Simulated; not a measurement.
# CdS (Greenockite): G0W0 against the exchange fraction of its start

Wanted: the sensitivity of G0W0 for CdS (Greenockite) to the exact-exchange fraction.

Calculated with an electronic-structure code; G0W0 on a series of starts, plane waves, PAW.

**What was measured.**

- Gap 2.44 eV: direct optical gap from Tauc plot of (alpha h nu)^2; UV-Vis diffuse reflectance, Tauc plot; powder (hydrothermally grown snowflake-like CdS powder, without cocatalyst) (“Electric double layer-mediated polarization field for optimizing photogenerated carrier dynamics and thermodynamics”, 2023, pmc:10275871).

- Gap 2.5963 ± 0.0002 eV: B gap, Gamma7c-Gamma7v, natural isotopic composition; exciton reflectance; bulk crystal (natural CdS) (quoted in “Isotope dependence of band-gap energy”, 2008, arxiv:0807.2152).

- Gap 2.5809 ± 0.0002 eV: A gap, Gamma7c-Gamma9v, natural isotopic composition; exciton reflectance; bulk crystal (natural CdS) (quoted in “Isotope dependence of band-gap energy”, 2008, arxiv:0807.2152).

Most raw output is cut from this account.

### 1. The structure

Symmetry: P6_3mc, No. 186, hexagonal system. Conventional cell: a = 4.137 Å, b = 4.137 Å, c = 6.714 Å, α = 90.00°, β = 90.00°, γ = 120.00°. Nearest to Cd lie 4 S at 2.52 to 2.53 Å. Nearest to S lie 4 Cd at 2.52 to 2.53 Å. Farther neighbours and most contacts between anions are not listed.

The cell and positions come from the Crystallography Open Database and are kept as given unless a step says otherwise.

### 2. Start PBE

G0W0 replaces the xc potential by the self-energy, built once from these orbitals. Only a window of levels is corrected, while the sums run over the empty bands that the input names. This step takes PAW set soft_1 files.

This step: G0W0 on PBE, plane waves, PAW; PAW set soft_1.

The input, input.yaml:

```yaml
crystal:
  lattice:
    - [4.137, 0.0, 0.0]
    - [-2.0685, 3.5827470955, 0.0]
    - [0.0, 0.0, 6.7144]
  atoms:
    - { symbol: Cd, position: [0.6666666667, 0.3333333333, 0.0] }
    - { symbol: Cd, position: [0.3333333333, 0.6666666667, 0.5] }
    - { symbol: S, position: [0.6666666667, 0.3333333333, 0.375] }
    - { symbol: S, position: [0.3333333333, 0.6666666667, 0.875] }
kpoints:
  mp_grid: { grid: [6, 6, 4] }
hamiltonian:
  xc: pbe
  pseudopotentials: { kind: paw, paw: { folder: soft_1 } }
scf:
  occupations: { method: fixed }
gw:
  n_empty_bands: 415
  ecut_chi: 150.0
  qp_bands: [v2, c2]
  qp_kpoints: band_edges
  screening: { model: contour_deformation }
```

Started as:

```
dft run input.yaml --threads 3 --pin off --max-ram 92160MiB --backend cuda --events-out ev --progress --plain --runs-dir out --devices 1 --max-vram 13GiB
```

Run time: 53 s. Hardware: 1 × NVIDIA H100 80GB HBM3 (shared by 6 runs) with 3 threads of AMD EPYC 7R13 (Zen 3), shared host; peak memory 2.1 GiB.

This step gave:

```yaml
bands_summed: 441
rpa_eps_infinity_on_this_mesh_eigenvalues: 6.249, 6.322, 6.322
plane_waves_in_the_screening_matrix: 391
q_points_in_the_mesh: 144
g0w0_gap_on_the_mesh: 2.046 eV
k_of_the_valence_top: 0, 0, 0
k_of_the_conduction_bottom: 0, 0, 0
starting_gap_on_the_mesh: 1.218 eV
z_at_the_valence_top: 0.7507
z_at_the_conduction_bottom: 0.7940
least_direct_g0w0_gap_on_the_computed_points: 2.046 eV
```

The gap on the mesh goes from 1.22 eV to 2.05 eV, a correction of +0.83 eV. Between the two edge states, bare exchange in place of the xc potential would open the gap by 6.48 eV, and correlation takes back 5.65 eV.

### 3. Start PBE with 5 % screened exact exchange

The share of exact exchange in the start is moved, to follow start and result together. These starts are built on PBE, whatever the semilocal base run was.

This step: G0W0 on PBE, screened, (fraction 0.05, omega 0.2078 1/A), plane waves, PAW; PAW set soft_1.

Changes to input.yaml since step 2:

```diff
@@ -13,3 +13,6 @@
 hamiltonian:
-  xc: pbe
+  xc:
+    exchange: pbe
+    correlation: pbe
+    exx: { coeff: 0.05, omega: 0.2078 }
   pseudopotentials: { kind: paw, paw: { folder: soft_1 } }
```

Wall time 87 s (1 × NVIDIA H100 80GB HBM3 (shared by 6 runs) with 3 threads); peak memory 2.5 GiB.

This step gave:

* bands summed: 441
* RPA ε∞ on this mesh (eigenvalues): 5.718, 5.759, 5.759
* plane waves in the screening matrix: 391
* q-points in the mesh: 144
* G0W0 gap on the mesh: 2.168 eV
* k of the valence top: 0, 0, 0
* k of the conduction bottom: 0, 0, 0
* starting gap on the mesh: 1.413 eV
* Z at the valence top: 0.7601
* Z at the conduction bottom: 0.8025
* least direct G0W0 gap on the computed points: 2.168 eV

Against the run with 6×6×4 mesh, 415 empty bands, screening to 150 eV, PAW set soft_1 files on PBE, the gap moves by +0.12 eV, while the start moved by +0.20 eV.

### 4. Start PBE with 10 % screened exact exchange

This step: G0W0 on PBE, screened, (fraction 0.1, omega 0.2078 1/A), plane waves, PAW; PAW set soft_1.

Changes to input.yaml since step 3:

```diff
@@ -16,3 +16,3 @@
     correlation: pbe
-    exx: { coeff: 0.05, omega: 0.2078 }
+    exx: { coeff: 0.1, omega: 0.2078 }
   pseudopotentials: { kind: paw, paw: { folder: soft_1 } }
```

Elapsed: 73 s, on 1 × NVIDIA H100 80GB HBM3 (shared by 6 runs) with 3 threads; peak memory 2.5 GiB; 83 s of CPU time.

This step gave:

```yaml
bands_summed: 441
rpa_eps_infinity_on_this_mesh_eigenvalues: 5.313, 5.333, 5.333
plane_waves_in_the_screening_matrix: 391
g0w0_gap_on_the_mesh: 2.284 eV
k_of_the_valence_top: 0, 0, 0
k_of_the_conduction_bottom: 0, 0, 0
starting_gap_on_the_mesh: 1.613 eV
least_direct_g0w0_gap_on_the_computed_points: 2.284 eV
```

Against the run with 6×6×4 mesh, 415 empty bands, screening to 150 eV, PAW set soft_1 files on PBE with 5 % screened exact exchange, the gap moves by +0.12 eV, while the start moved by +0.20 eV.

### 5. Start PBE with 30 % screened exact exchange

This step: G0W0 on PBE, screened, (fraction 0.3, omega 0.2078 1/A), plane waves, PAW; PAW set soft_1.

Changes to input.yaml since step 4:

```diff
@@ -16,3 +16,3 @@
     correlation: pbe
-    exx: { coeff: 0.1, omega: 0.2078 }
+    exx: { coeff: 0.3, omega: 0.2078 }
   pseudopotentials: { kind: paw, paw: { folder: soft_1 } }
```

It took 88 s on 1 × NVIDIA H100 80GB HBM3 (shared by 6 runs) with 3 threads; peak memory 2.5 GiB; 96 s of CPU time.

Numbers from this step:

```
bands summed                                 : 441
RPA ε∞ on this mesh (eigenvalues)            : 4.266, 4.266, 4.283
plane waves in the screening matrix          : 391
G0W0 gap on the mesh                         : 2.716 eV
k of the valence top                         : 0, 0, 0
k of the conduction bottom                   : 0, 0, 0
starting gap on the mesh                     : 2.460 eV
least direct G0W0 gap on the computed points : 2.716 eV
```

Against the run with 6×6×4 mesh, 415 empty bands, screening to 150 eV, PAW set soft_1 files on PBE with 10 % screened exact exchange, the gap moves by +0.43 eV, while the start moved by +0.85 eV.

### 6. Start PBE with 40 % screened exact exchange

This step: G0W0 on PBE, screened, (fraction 0.4, omega 0.2078 1/A), plane waves, PAW; PAW set soft_1.

Changes to input.yaml since step 5:

```diff
@@ -16,3 +16,3 @@
     correlation: pbe
-    exx: { coeff: 0.3, omega: 0.2078 }
+    exx: { coeff: 0.4, omega: 0.2078 }
   pseudopotentials: { kind: paw, paw: { folder: soft_1 } }
```

Elapsed: 93 s, on 1 × NVIDIA H100 80GB HBM3 (shared by 6 runs) with 3 threads; peak memory 2.5 GiB.

This step gave:

| Item | Value |
| --- | --- |
| bands summed | 441 |
| RPA ε∞ on this mesh (eigenvalues) | 3.921, 3.921, 3.946 |
| plane waves in the screening matrix | 391 |
| G0W0 gap on the mesh | 2.922 eV |
| k of the valence top | 0, 0, 0 |
| k of the conduction bottom | 0, 0, 0 |
| starting gap on the mesh | 2.907 eV |
| least direct G0W0 gap on the computed points | 2.922 eV |

Against the run with 6×6×4 mesh, 415 empty bands, screening to 150 eV, PAW set soft_1 files on PBE with 30 % screened exact exchange, the gap moves by +0.21 eV, while the start moved by +0.45 eV.

### 7. Start PBE with 60 % screened exact exchange

This step: G0W0 on PBE, screened, (fraction 0.6, omega 0.2078 1/A), plane waves, PAW; PAW set soft_1.

Changes to input.yaml since step 6:

```diff
@@ -16,3 +16,3 @@
     correlation: pbe
-    exx: { coeff: 0.4, omega: 0.2078 }
+    exx: { coeff: 0.6, omega: 0.2078 }
   pseudopotentials: { kind: paw, paw: { folder: soft_1 } }
```

Run time: 2.4 min. Hardware: 1 × NVIDIA H100 80GB HBM3 (shared by 6 runs) with 3 threads; peak memory 2.5 GiB.

Numbers from this step:

```yaml
bands_summed: 441
rpa_eps_infinity_on_this_mesh_eigenvalues: 3.414, 3.414, 3.444
plane_waves_in_the_screening_matrix: 391
g0w0_gap_on_the_mesh: 3.318 eV
k_of_the_valence_top: 0, 0, 0
k_of_the_conduction_bottom: 0, 0, 0
starting_gap_on_the_mesh: 3.836 eV
least_direct_g0w0_gap_on_the_computed_points: 3.318 eV
```

Against the run with 6×6×4 mesh, 415 empty bands, screening to 150 eV, PAW set soft_1 files on PBE with 40 % screened exact exchange, the gap moves by +0.40 eV, while the start moved by +0.93 eV.

### 8. The series

All with 6×6×4 mesh, 415 empty bands, screening to 150 eV, PAW set soft_1 files. The hybrids mix exact exchange into PBE, at short range alone; the row at zero is PBE. Times are wall times on 1 × NVIDIA H100 80GB HBM3 (shared by 6 runs) with 3 threads of AMD EPYC 7R13 (Zen 3), shared host, good to a factor of about two.

```tsv
exact-exchange fraction	starting gap (eV)	G0W0 gap (eV)	shift (eV)	mean RPA ε∞	time
0	1.22	2.05	+0.83	6.30	53 s
0.05	1.41	2.17	+0.76	5.75	87 s
0.1	1.61	2.28	+0.67	5.33	73 s
0.3	2.46	2.72	+0.26	4.27	88 s
0.4	2.91	2.92	+0.02	3.93	93 s
0.6	3.84	3.32	−0.52	3.42	2.4 min
```

The parts of the quasiparticle energy at the two band edges (eV; QP = start + Σx + Σc − Vxc):

```tsv
run	edge	start	Σx	Σc	Vxc	Z	QP
PBE	valence top	6.87	-20.87	2.06	-18.08	0.75	6.14
PBE	conduction bottom	8.08	-8.77	-3.59	-12.46	0.79	8.18
PBE with 60 % screened exact exchange	valence top	5.24	-20.41	1.56	-19.13	0.83	5.52
PBE with 60 % screened exact exchange	conduction bottom	9.07	-7.50	-3.43	-10.69	0.86	8.84
```

For a hybrid start, Vxc holds its share of exact exchange.

### 9. Summary of results

| Item | Value |
| --- | --- |
| PBE | start 1.22 eV, G0W0 2.05 eV |
| PBE with 5 % screened exact exchange | start 1.41 eV, G0W0 2.17 eV |
| PBE with 10 % screened exact exchange | start 1.61 eV, G0W0 2.28 eV |
| PBE with 30 % screened exact exchange | start 2.46 eV, G0W0 2.72 eV |
| PBE with 40 % screened exact exchange | start 2.91 eV, G0W0 2.92 eV |
| PBE with 60 % screened exact exchange | start 3.84 eV, G0W0 3.32 eV |
| known limits | not at the basis limit; no spin-orbit coupling |

**Reading.** From 0 to 0.6 the starting gap changes by +2.62 eV and the G0W0 gap by +1.27 eV, while the mean ε∞ goes from 6.30 to 3.42. The correction changes sign near 0.41, where start and G0W0 agree at about 2.93 eV. Against experiment, by G0W0@PBE: the direct gap of 2.05 eV lies −0.39 eV from the measured 2.44 eV (direct, 2023); the direct gap of 2.05 eV lies −0.55 eV from the measured 2.5963 ± 0.0002 eV (exciton, quoted 2008); the direct gap of 2.05 eV lies −0.54 eV from the measured 2.5809 ± 0.0002 eV (exciton, quoted 2008). An exciton line or allowed optical edge lies below the quasiparticle gap by the binding energy; a forbidden edge can push the onset above it. The fundamental gap at the top of the series is 3.32 eV. These are gaps on a coarse mesh. The calculation has static nuclei and no excitons; a measured gap holds zero-point and thermal motion, which mostly lowers it. Against the values above the computed gap that would widen the miss. Too strong a screening could explain it: the start's gap is only 1.22 eV, and one shot does not repair that. Bands and cutoff are finite, so the gap is not at the basis limit. The miss can reach some tenths of an eV and take either sign; the mesh is an error of its own. The many-body steps are scalar-relativistic: spin-orbit coupling is not in them.

[Paths, hosts, dates, memory and timing lines, banners, echoed tables and standing remarks are left out of the program output.]

[Logs are printed without paths, hosts, clocks, repeated set-up lines and the standing remarks that a program may print on its own settings, such as how far it seeks lower states.]

[Runs of the session that timed out or met a known fault of the program may be left out.]

[Cells called generated may have been cut or substituted from an entry of the Crystallography Open Database or the Materials Project.]

[Hosts, paths, dates, database ids (printed as entryN), source tags and the programs' standing remarks are cut or masked in the printed files.]
